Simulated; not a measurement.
## CdF2 (model structure): what the settings do to the optical spectrum

Settings are changed, step by step, from a base run on CdF2 (model structure). The structure is a model built here, which may or may not match a known phase.

Calculated with an electronic-structure code; DFT, PBE, plane-wave PAW, default files, scalar-relativistic, independent-particle optical response without local fields.

## Step 1: Starting point

The cell holds 3 atoms: 1 Cd and 2 F. Cell: a = 3.128 Å, b = 3.128 Å, c = 28.211 Å, α = 90.0°, β = 90.0°, γ = 90.0°. All Cl replaced by F in a single layer of CdCl2. Vacuum lies along c. The height across the vacuum is the one that the program set for its solve, not the one typed.

## Step 2: Relaxation

Spectra hang on bond lengths, so the cell is first brought to its minimum.

This step: DFT, PBE, plane-wave PAW, default files, scalar-relativistic, relaxation.

The input, input.yaml:

```yaml
crystal:
  lattice:
    - [3.12810118, 0.0, 0.0]
    - [0.0, 3.12810118, 0.0]
    - [0.0, 0.0, 18.87485745]
  atoms:
    - { symbol: Cd, position: [0.0, 0.0, 0.5] }
    - { symbol: F, position: [0.5, 0.0, 0.44157016] }
    - { symbol: F, position: [0.0, 0.5, 0.55842984] }
  periodic: [true, true, false]
kpoints:
  mp_grid: { grid: [9, 9, 1] }
scf:
  occupations: { method: fermi_dirac, width: 0.05 }
hamiltonian:
  xc: pbe
  pseudopotentials: { kind: paw }
output:
  forces: true
  stress: true
relax:
  f_tol: 0.02
  max_steps: 50
  cell: {}
```

The run is started by

```console
dft run input.yaml --threads 4 --pin off --max-ram 8192MiB --backend cpu --events-out ev --progress --plain --runs-dir out
```

Numbers of over 12 decimals in the logs are rounded to 6 here.

Log:

```text
[...]
F+E_penalty+E_count = -9871.50708700 eV   max|allowed force component| = 1.360e-3 eV/Å   (the final SCF, on the basis selected at the relaxed cell)
  cell:  # Å, volume = 420.7439 Å³
    - [3.861859, 0.0, 0]
    - [0.0, 3.861859, 0.0]
    - [0, 0.0, 28.211420]
  atoms:
    - { symbol: Cd, position: [0, 0.0, 0.334525] }
    - { symbol: F, position: [0.500000, 0.0, 0.301331] }
    - { symbol: F, position: [0, 0.500000, 0.367719] }
[key lines of the parts left out:]
SCF converged after 6 iterations
Free energy (F): -9871.507087 eV
Fermi energy:    -6.463141 eV
P = ½ c Tr σ = 0.0131 N/m
```

It took 14 s on 4 threads of AMD EPYC 9R45, shared host; peak memory 0.69 GiB.

With the open boundary the program solves in a cell lengthened to 28.2 Å along the normal; volumes below are of that cell.

The steps of the relaxation:

| step | energy less that of the first step (eV) | largest force component (eV/Å) | volume (Å³) |
| --- | --- | --- | --- |
| 1 | 0.0000 | 4.5251 | 276.05 |
| 2 | -1.4025 | 1.2588 | 303.74 |
| 3 | -1.6328 | 0.3305 | 326.26 |
| 4 | -1.6521 | 0.0769 | 342.02 |
| 5 | -1.6552 | 0.0498 | 339.05 |
| 6 | -1.6558 | 0.0003 | 338.60 |
| 7* | -1.8127 | 0.0072 | 338.60 |
| 8 | -1.8885 | 0.0032 | 359.57 |
| 9 | -1.9146 | 0.0603 | 390.91 |
| 10 | -1.9148 | 0.0193 | 391.34 |
| 11 | -1.9147 | 0.0002 | 391.48 |
| 12* | -1.9859 | 0.0001 | 391.48 |
| 13 | -1.9941 | 0.0240 | 413.55 |
| 14 | -1.9921 | 0.0003 | 417.22 |
| 15* | -2.0089 | 0.0003 | 417.22 |
| 16 | -2.0079 | 0.0014 | 420.74 |
| 17* | -2.0093 | 0.0014 | 420.74 |

Relaxation steps marked * repeat the geometry before them on a plane-wave basis chosen anew for their cell, so energy and pressure can jump there.

Forces are held to the 8 operations that the run works with; a distortion that breaks them can't arise in this run.

| cell as run | before | after | change |
| --- | --- | --- | --- |
| a (Å) | 3.128 | 3.862 | +23.5 % |
| b (Å) | 3.128 | 3.862 | +23.5 % |

The atoms that moved most (Å, along periodic axes as changes of fractional coordinates times the final cell, across vacuum about the mean position):

| atom | dx | dy | dz | length |
| --- | --- | --- | --- | --- |
| F3 | 0.000 | 0.000 | -0.166 | 0.166 |
| F2 | 0.000 | 0.000 | 0.166 | 0.166 |

The relaxed structure:

```xyz
3
Lattice="3.8619 0.0000 0.0000 0.0000 3.8619 0.0000 0.0000 0.0000 28.2114" Properties=species:S:1:pos:R:3
Cd    0.0000    0.0000    9.4374
F     1.9309    0.0000    8.5010
F     0.0000    1.9309   10.3739
```

The relaxation ends with a largest force component of 0.0014 eV/Å.

## Step 3: Spectrum

With the density converged, the vertical transitions are summed over the zone.

This step: DFT, PBE, plane-wave PAW, default files, scalar-relativistic, independent-particle optical response without local fields.

The input, input.yaml:

```yaml
crystal:
  lattice:
    - [3.8618591873, 0.0, 0.0]
    - [0.0, 3.8618591873, 0.0]
    - [0.0, 0.0, 16.87]
  atoms:
    - { symbol: Cd, position: [0.0, 0.0, 0.5] }
    - { symbol: F, position: [0.5, 0.0, 0.4444906017] }
    - { symbol: F, position: [0.0, 0.5, 0.5555093983] }
kpoints:
  mp_grid: { grid: [7, 7, 1] }
scf:
  occupations: { method: fixed }
hamiltonian:
  xc: pbe
  pseudopotentials: { kind: paw }
output:
  optics:
    e_range: [0, 15]
    de: 0.05
    sigma: 0.1
    nscf_kmesh: { grid: [12, 12, 1] }
    bands: { spectra_wanted_up_to: 15 }
```

Log:

```text
[...]
Crystal: 3 atoms, lattice volume = 251.598 Å³
Basis set: ecut = 420 eV, 4961 PW (Γ)
Bands: 21, of which v1, the nominal top of the filled ones, is band 17 counted from 1 (16 counted from 0)
[...]
k-points: 10 of 49
[...]
SCF 1 converged in 9 iterations: F = -9871.507119 eV  dr2 = 2.82e-12
[...]
SCF converged after 9 iterations
Free energy (F): -9871.507119 eV
[...]
Fermi energy:    -6.132583 eV
[...]
(head of the table of spectra)
# eps_inf(xx yy zz) = 1.347583 1.347583 1.285836
# eps_inf_bands = all
# eps_inf_summed_bands(xx yy zz) = 1.277683 1.277683 1.217597
# eps_inf_completed(xx yy zz) = 1.347583 1.347583 1.285836
# k_sum = mesh_cells
# eps2_relative_error = 0.0016
# eps_inf_relative_error = 0.0052
# f_sum_n_eff(xx yy zz) = 6.606377 6.606377 6.622049 of n_electrons = 34.000000
# f_sum_n_eff_momentum_only(xx yy zz) = 4.917970 4.917970 4.801593
# n_bands = 49
# n_bands_set_by = photon_energy
# valid_up_to_ev = 19.788832
# evaluated_top_ev = 121.100000
# all_electron_strengths = true
# band_completion = completed
# lanczos_steps = 10
# wanted_up_to_ev = 15.000000
# change_inside_cells = 0.0008 (estimated)
```

Elapsed: 9.6 s, on 4 threads; peak memory 1 GiB.

Read-outs, printed or worked out from the files:

```
static polarisability along x                         : 0.4666 Å
onset (0.5 % absorbance, or the direct gap if higher) : 4.013 eV
strongest absorbance peak                             : 13.89 eV
peak absorbance                                       : 4.369 %
least direct gap on the mesh                          : 3.952 eV
bands summed                                          : 49
spectra valid up to                                   : 19.79 eV
program's estimate of the k-sum error in Im epsilon   : 0.16 %
electrons in the f-sum                                : 6.606
```

Absorbance of the free sheet, E ∥ x or y against photon energy; read off at these points:

| photon energy (eV) | absorbance of the free sheet, E ∥ x or y (%) |
| --- | --- |
| 3.500 | 0 |
| 3.750 | 5.0e-4 |
| 4.000 | 0.411 |
| 4.250 | 1.45 |
| 4.500 | 1.29 |
| 4.750 | 1.15 |
| 5.000 | 1.15 |
| 5.250 | 1.33 |
| 5.500 | 1.30 |
| 5.750 | 1.30 |
| 6.000 | 1.35 |
| 6.250 | 1.38 |
| 6.500 | 1.52 |
| 6.750 | 1.96 |
| 7.000 | 1.36 |
| 7.250 | 1.48 |
| 7.500 | 1.24 |
| 7.750 | 1.01 |
| 8.000 | 0.849 |
| 8.250 | 1.29 |
| 8.500 | 1.64 |
| 8.750 | 1.67 |
| 9.000 | 1.75 |
| 9.250 | 2.23 |
| 9.500 | 2.70 |
| 9.750 | 3.07 |
| 9.900 | 3.51 |
| 10.000 | 3.25 |
| 10.250 | 2.84 |
| 10.500 | 2.88 |
| 10.750 | 3.14 |
| 10.850 | 3.27 |
| 11.000 | 2.99 |
| 11.250 | 2.58 |
| 11.500 | 2.36 |
| 11.750 | 2.15 |
| 12.000 | 2.19 |
| 12.250 | 2.26 |
| 12.500 | 2.62 |
| 12.750 | 3.13 |
| 13.000 | 3.06 |
| 13.250 | 2.81 |
| 13.500 | 3.08 |
| 13.750 | 3.85 |
| 13.900 | 4.37 |
| 14.000 | 3.83 |
| 14.250 | 3.50 |
| 14.500 | 2.42 |
| 14.750 | 2.57 |
| 15.000 | 2.44 |

## Step 4: Scissors of 0.8 eV

The gap is opened by hand; the transitions move up and the static response falls.

Edit input.yaml of step 3 so:

```diff
@@ -21,2 +21,3 @@
     sigma: 0.1
+    scissors: 0.8
     nscf_kmesh: { grid: [12, 12, 1] }
```

Log:

```text
[...]
Crystal: 3 atoms, lattice volume = 251.598 Å³
Basis set: ecut = 420 eV, 4961 PW (Γ)
Bands: 21, of which v1, the nominal top of the filled ones, is band 17 counted from 1 (16 counted from 0)
[...]
k-points: 10 of 49
[...]
SCF 1 converged in 9 iterations: F = -9871.507119 eV  dr2 = 2.82e-12
[...]
SCF converged after 9 iterations
Free energy (F): -9871.507119 eV
[...]
Fermi energy:    -6.132583 eV
[...]
(head of the table of spectra)
# eps_inf(xx yy zz) = 1.320723 1.320723 1.267114
# eps_inf_bands = all
# eps_inf_summed_bands(xx yy zz) = 1.249093 1.249093 1.196831
# eps_inf_completed(xx yy zz) = 1.320723 1.320723 1.267114
# k_sum = mesh_cells
# eps2_relative_error = 0.0016
# eps_inf_relative_error = 0.0055
# f_sum_n_eff(xx yy zz) = 6.267950 6.267950 6.249877 of n_electrons = 34.000000
# f_sum_n_eff_momentum_only(xx yy zz) = 4.681413 4.681413 4.556836
# n_bands = 46
# n_bands_set_by = photon_energy
# valid_up_to_ev = 19.995156
# evaluated_top_ev = 121.300000
# all_electron_strengths = true
# band_completion = completed
# lanczos_steps = 10
# wanted_up_to_ev = 15.000000
# change_inside_cells = 0.0008 (estimated)
```

It took 9.2 s on 4 threads; peak memory 1 GiB.

Numbers from this step:

- static polarisability along x: 0.4306 Å
- onset (0.5 % absorbance, or the direct gap if higher): 4.801 eV
- strongest absorbance peak: 14.69 eV
- peak absorbance: 4.609 %
- least direct gap on the mesh: 4.752 eV
- bands summed: 46
- spectra valid up to: 20.00 eV
- electrons in the f-sum: 6.268

The absorbance of the free sheet has structure finer than the step of the table below, so its rows give means over 0.5 eV, whole bins alone (the curve runs from 0 to 15 eV). Peaks (eV: height): base run 6.75: 1.96, 9.90: 3.51, 13.90: 4.37; scissors of 0.8 eV 7.55: 2.19, 10.70: 3.78, 14.70: 4.61.

The runs together. Absorbance of the free sheet against photon energy; means over each step:

| photon energy (eV) | base run (%) | scissors of 0.8 eV (%) |
| --- | --- | --- |
| 3.5 | 2.9e-5 | 0 |
| 4.0 | 0.606 | 0 |
| 4.5 | 1.29 | 0.0230 |
| 5.0 | 1.20 | 1.35 |
| 5.5 | 1.31 | 1.38 |
| 6.0 | 1.34 | 1.48 |
| 6.5 | 1.57 | 1.49 |
| 7.0 | 1.52 | 1.56 |
| 7.5 | 1.26 | 1.91 |
| 8.0 | 0.931 | 1.55 |
| 8.5 | 1.62 | 1.17 |
| 9.0 | 1.83 | 1.29 |
| 9.5 | 2.72 | 1.85 |
| 10.0 | 3.16 | 2.30 |
| 10.5 | 2.88 | 3.31 |
| 11.0 | 2.97 | 3.17 |
| 11.5 | 2.36 | 3.26 |
| 12.0 | 2.24 | 2.86 |
| 12.5 | 2.66 | 2.39 |
| 13.0 | 3.01 | 2.47 |
| 13.5 | 3.17 | 3.13 |
| 14.0 | 3.85 | 3.05 |
| 14.5 | 2.69 | 3.94 |

The static polarisability goes from 0.467 to 0.431 Å, the least direct gap goes from 3.95 to 4.75 eV and the onset goes from 4.01 to 4.80 eV, at about the same cost.

## Step 5: Sum at the mesh points, 12×12×1

Without k·p interpolation the sum runs over the mesh points alone, as most programs do it; it is cheaper and noisier.

Edit input.yaml of step 4 so:

```diff
@@ -21,4 +21,4 @@
     sigma: 0.1
-    scissors: 0.8
     nscf_kmesh: { grid: [12, 12, 1] }
+    kdotp_interpolation: "off"
     bands: { spectra_wanted_up_to: 15 }
```

Log:

```text
[...]
Crystal: 3 atoms, lattice volume = 251.598 Å³
Basis set: ecut = 420 eV, 4961 PW (Γ)
Bands: 21, of which v1, the nominal top of the filled ones, is band 17 counted from 1 (16 counted from 0)
[...]
k-points: 10 of 49
[...]
SCF 1 converged in 9 iterations: F = -9871.507119 eV  dr2 = 2.82e-12
[...]
SCF converged after 9 iterations
Free energy (F): -9871.507119 eV
[...]
Fermi energy:    -6.132583 eV
[...]
(head of the table of spectra)
# eps_inf(xx yy zz) = 1.347570 1.347570 1.285885
# eps_inf_bands = all
# eps_inf_summed_bands(xx yy zz) = 1.277669 1.277669 1.217646
# eps_inf_completed(xx yy zz) = 1.347570 1.347570 1.285885
# k_sum = mesh_points (output.optics.kdotp_interpolation: off)
# eps_inf_relative_error = 0.0019
# f_sum_n_eff(xx yy zz) = 6.607209 6.607209 6.627959 of n_electrons = 34.000000
# f_sum_n_eff_momentum_only(xx yy zz) = 4.919474 4.919474 4.807196
# n_bands = 49
# n_bands_set_by = photon_energy
# valid_up_to_ev = 19.788832
# evaluated_top_ev = 121.050000
# all_electron_strengths = true
# band_completion = completed
# lanczos_steps = 10
# wanted_up_to_ev = 15.000000
```

Wall time 6.6 s (4 threads); peak memory 0.75 GiB.

Numbers from this step:

```
static polarisability along x : 0.4666 Å
least direct gap on the mesh  : 3.952 eV
bands summed                  : 49
spectra valid up to           : 19.79 eV
electrons in the f-sum        : 6.607
```

The sum runs over mesh points 0.14 Å⁻¹ apart with no interpolation, so peaks are partly noise of the mesh and static values carry its error.

The absorbance of the free sheet has structure finer than the step of the table below, so its rows give means over 0.25 eV, whole bins alone (the curve runs from 0 to 15 eV). Peaks (eV: height): base run 6.750: 1.96, 9.900: 3.51, 13.900: 4.37; sum at the mesh points, 12×12×1 9.900: 3.42, 10.200: 3.53, 10.750: 3.57, 11.500: 2.61, 12.650: 3.53, 13.950: 4.76, 14.300: 3.65.

The runs together. Absorbance of the free sheet against photon energy; means over each step:

| photon energy (eV) | base run (%) | sum at the mesh points, 12×12×1 (%) |
| --- | --- | --- |
| 3.50 | 0 | 0 |
| 3.75 | 0.00748 | 0.00548 |
| 4.00 | 0.513 | 0.514 |
| 4.25 | 1.40 | 1.46 |
| 4.50 | 1.29 | 1.17 |
| 4.75 | 1.15 | 1.19 |
| 5.00 | 1.17 | 1.29 |
| 5.25 | 1.33 | 1.17 |
| 5.50 | 1.30 | 1.41 |
| 5.75 | 1.30 | 1.19 |
| 6.00 | 1.35 | 1.48 |
| 6.25 | 1.38 | 1.24 |
| 6.50 | 1.53 | 1.62 |
| 6.75 | 1.84 | 1.75 |
| 7.00 | 1.41 | 1.53 |
| 7.25 | 1.44 | 1.31 |
| 7.50 | 1.26 | 1.36 |
| 7.75 | 1.02 | 0.968 |
| 8.00 | 0.863 | 0.855 |
| 8.25 | 1.27 | 1.26 |
| 8.50 | 1.65 | 1.68 |
| 8.75 | 1.70 | 1.62 |
| 9.00 | 1.78 | 1.97 |
| 9.25 | 2.21 | 2.06 |
| 9.50 | 2.73 | 2.79 |
| 9.75 | 3.14 | 3.14 |
| 10.00 | 3.24 | 3.14 |
| 10.25 | 2.86 | 3.00 |
| 10.50 | 2.86 | 2.72 |
| 10.75 | 3.11 | 3.23 |
| 11.00 | 3.00 | 3.00 |
| 11.25 | 2.58 | 2.45 |
| 11.50 | 2.36 | 2.39 |
| 11.75 | 2.19 | 2.34 |
| 12.00 | 2.23 | 2.13 |
| 12.25 | 2.32 | 2.31 |
| 12.50 | 2.64 | 2.62 |
| 12.75 | 3.08 | 3.15 |
| 13.00 | 3.04 | 2.98 |
| 13.25 | 2.81 | 2.82 |
| 13.50 | 3.12 | 3.22 |
| 13.75 | 3.90 | 3.65 |
| 14.00 | 3.88 | 4.04 |
| 14.25 | 3.34 | 3.44 |
| 14.50 | 2.51 | 2.46 |
| 14.75 | 2.55 | 2.31 |

The static polarisability stays at 0.467 Å and the least direct gap stays at 3.95 eV, in 69 % of the base run's time.

## Step 6: One more variant

In this try the input is made faulty on purpose, to show what that does.

input.yaml, the sections that differ from step 5:

```yaml
scf:
  occupations: { method: fixed }
  max_iter: 60
output:
  optics:
    e_range: [20, 0]
    de: 0.05
    sigma: 0.1
    nscf_kmesh: { grid: [12, 12, 1] }
    bands: { spectra_wanted_up_to: 15 }
# crystal, kpoints, hamiltonian: as in step 5
```

Log:

```text
Error: invalid value for `output.optics.e_range`: [20, 0] eV must be finite with min < max
```

It took 0.04 s on 4 threads; peak memory 0.088 GiB.

The run ended with an error.

The program's message: “Error: invalid value for `output.optics.e_range`: [20, 0] eV must be finite with min < max”

The change that led to it: output.optics.e_range = [20, 0].

The cure is to go back to the base run's input.

## Step 7: Settings drawn wide

A run with unusual but legal settings.

input.yaml, the sections that differ from step 6:

```yaml
scf:
  occupations: { method: fixed }
hamiltonian:
  xc: pbe
  pseudopotentials: { kind: paw_fr }
output:
  optics:
    e_range: [0, 15]
    de: 0.05
    sigma: 0.1
    nscf_kmesh: { grid: [12, 12, 1] }
    bands: { spectra_wanted_up_to: 15 }
magnetization:
  noncollinear: true
  spin_orbit: true
basis:
  ecutwfc: "500 eV"
# crystal, kpoints: as in step 6
```

Log:

```text
[...]
Crystal: 3 atoms, lattice volume = 251.598 Å³
Basis set: ecut = 500 eV, 6313 PW (Γ)
Bands: 42, of which v1, the nominal top of the filled ones, is band 34 counted from 1 (33 counted from 0)
[...]
k-points: 10 of 49
[...]
SCF 1 converged in 11 iterations: F = -9874.206958 eV  dr2 = 9.80e-14
[...]
SCF converged after 11 iterations
Magnetization: |M| = 0.0000 μB,  M = (+0.0000, +0.0000, +0.0000) μB
[...]
Free energy (F): -9874.206958 eV
[...]
Fermi energy:    -6.118993 eV
[...]
(head of the table of spectra)
# eps_inf(xx yy zz) = 1.347949 1.347949 1.286063
# eps_inf_bands = all
# eps_inf_summed_bands(xx yy zz) = 1.277338 1.277338 1.217109
# eps_inf_completed(xx yy zz) = 1.347949 1.347949 1.286063
# k_sum = mesh_cells
# eps2_relative_error = 0.0013
# eps_inf_relative_error = 0.0052
# f_sum_n_eff(xx yy zz) = 6.550300 6.550300 6.560011 of n_electrons = 34.000000
# f_sum_n_eff_momentum_only(xx yy zz) = 4.877566 4.877566 4.760653
# n_bands = 97
# n_bands_set_by = photon_energy
# valid_up_to_ev = 19.767650
# evaluated_top_ev = 121.100000
# all_electron_strengths = true
# band_completion = completed
# lanczos_steps = 11
# wanted_up_to_ev = 15.000000
# change_inside_cells = 0.0008 (estimated)
```

The job ended after 58 s (4 threads; peak memory 2.3 GiB; 3.6 min of CPU time).

Read-outs, printed or worked out from the files:

| Property | Result |
| --- | --- |
| static polarisability along x | 0.4671 Å |
| onset (0.5 % absorbance, or the direct gap if higher) | 4.011 eV |
| strongest absorbance peak | 13.87 eV |
| peak absorbance | 4.228 % |
| least direct gap on the mesh | 3.948 eV |
| bands summed | 97 |
| spectra valid up to | 19.77 eV |
| program's estimate of the k-sum error in Im epsilon | 0.13 % |
| electrons in the f-sum | 6.550 |

(Part 1 of 2 ends here.)

[Logs are printed without paths, hosts, clocks, repeated set-up lines and the standing remarks that a program may print on its own settings, such as how far it seeks lower states.]

[Hosts, paths, dates, database ids (printed as entryN), source tags and the programs' standing remarks are cut or masked in the printed files.]
